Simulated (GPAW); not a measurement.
An input for GPAW 26.7.0 (HfS2 (P-3m1)):

```python
import json
import numpy as np
from gpaw.mpi import world
from gpaw.response.g0w0 import G0W0

gw = G0W0('full.gpw',
    filename='gw',
    kpts=[0, 3],
    bands=(10, 14),
    ecut=120,
    nbands=207,
    integrate_gamma='WS',
    ppa=True)
gw.calculate()
res = {mode: {k: v for k, v in r.items() if k != 'sigma_eskwn'}
       for mode, r in gw.all_results.items()}

if world.rank == 0:
    with open('result.json', 'w') as f:
        json.dump(res, f, default=lambda x: x.tolist())
```

```sh
mpirun -n 8 gpaw python run.py
```

The stored states that it reads are on a 3×3×2 mesh. Symmetry: P-3m1, No. 164, trigonal system. The conventional cell has a = 3.640 Å, b = 3.640 Å, c = 6.056 Å, α = 90.00°, β = 90.00°, γ = 120.00°. Nearest to Hf lie 6 S at 2.54 Å. S has 3 Hf at 2.54 Å nearest. Farther neighbours and most contacts between anions are not listed.

How long will it take on 8 MPI ranks of Arm Neoverse V2, shared host, and how much memory?

It took 22 s; on shared hardware allow 11 s to 43 s. Peak host memory was 2.5 GiB.

The screening grows as filled bands × empty bands × pairs of k points, times the square of the screening basis for the matrix.

[Paths, hosts, dates, memory and timing lines, banners, echoed tables and standing remarks are left out of the program output.]

[Logs are printed without paths, hosts, clocks, repeated set-up lines and the standing remarks that a program may print on its own settings, such as how far it seeks lower states.]

[Runs of the session that timed out or met a known fault of the program may be left out.]

[Hosts, paths, dates, database ids (printed as entryN), source tags and the programs' standing remarks are cut or masked in the printed files.]
